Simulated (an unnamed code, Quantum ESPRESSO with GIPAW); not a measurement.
# How 27Al shifts follow the surroundings

All values are calculated: GIPAW with PBEsol, plane-wave PAW files from pslibrary 1.0.0 recipes, without spin-orbit coupling and without the macroscopic shape term, which differs by a few ppm between crystals (Quantum ESPRESSO with GIPAW, a patched development version); field gradients by the unnamed code, PAW set soft_2.

Some cells are computed entries of the Materials Project and may be hypothetical forms.

One Al site from each crystal (a cation's neighbours lie within 1.2 to 1.3 times its shortest bond, with room for larger anions, an anion's are the cations that count it, and covalent partners count by their radii):

```
      crystal  space group  surroundings  neighbours  mean bond (Å)  σ_iso (ppm)  span (ppm)  |C_Q| (MHz)
       CaAlF5         C2/c          AlF6           6          1.821        547.8        40.7         8.60
       CsAlF4        P-62m          AlF6           6          1.824        546.8        26.4         6.22
     LiCaAlF6        P-31c          AlF6           6          1.818        541.5         2.8         0.66
     K2LiAlF6        Fm-3m          AlF6           6          1.829        538.9         0.0         0.00
Al2Si2O5(OH)4           Cm          AlO6           6          1.923        537.3        22.7         4.07
        AlPO4       P6_422          AlO4           4          1.727        516.1         7.0         3.45
       Al5C3N     P6_3/mmc        AlN3C2           5          2.080        514.9       145.1         6.78
        AlPO4       P3_121          AlO4           4          1.747        506.3         9.6         3.45
   BaAl2Si2O8        P-3m1          AlO4           4          1.755        491.5        14.1         2.66
      MgAl2C2        P-3m1          AlC4           4          2.056        430.7        27.3         8.45
```

Ranges by kind of site: F6: 538.9 to 547.8 ppm (4 sites); O4: 491.5 to 516.1 ppm (3 sites).

**Question.** Estimate the values for two more sites:

| crystal | space group | surroundings | neighbours | mean bond (Å) |
| --- | --- | --- | --- | --- |
| SrLiAlF6 | P-31c | AlF6 | 6 | 1.818 |
| Li3AlF6 | Fm-3m | AlF6 | 6 | 1.788 |

Calculated:

```
 crystal  space group  surroundings  neighbours  mean bond (Å)  σ_iso (ppm)  span (ppm)  |C_Q| (MHz)
SrLiAlF6        P-31c          AlF6           6          1.818        540.7         2.4         0.16
 Li3AlF6        Fm-3m          AlF6           6          1.788        535.9         0.0         0.00
```

SrLiAlF6 (P-31c) lies inside the range of the 4 listed sites of the same kind. Li3AlF6 (Fm-3m) lies 3.0 ppm outside the range of the 4 listed sites of the same kind.

Wall times in the study that this comes from, which may hold more runs than are used here (PBEsol), on shared hosts:

| program | run | formula | atoms | k-mesh | cutoff | hardware | runs | wall time |
| --- | --- | --- | --- | --- | --- | --- | --- | --- |
| unnamed code | SCF and fields at the nuclei | various | 5 to 18 | 4×4×2 to 9×9×5 | 420 eV | 4 threads of Arm Neoverse V1 | 8 | 1.1 to 5 s each |
| unnamed code | SCF and fields at the nuclei | AlPO4 | 18 | 4×4×2 | 420 eV | 8 threads of Arm Neoverse V1 | 1 | 1.4 s |
| unnamed code | SCF and fields at the nuclei | K2LiAlF6; BaAl2Si2O8; CsAlF4 | 10 to 18 | 2×2×5 to 4×4×4 | 420 eV | 4 threads of Arm Neoverse V2 | 3 | 1.2 to 3.4 s each |

Each time is that of one step. Some steps read the files of earlier runs, which need not all be listed here.

[Logs are printed without paths, hosts, clocks, repeated set-up lines and the standing remarks that a program may print on its own settings, such as how far it seeks lower states.]

[Hosts, paths, dates, database ids (printed as entryN), source tags and the programs' standing remarks are cut or masked in the printed files.]

[This study's Quantum ESPRESSO runs used a patched development version (8.0dev).]
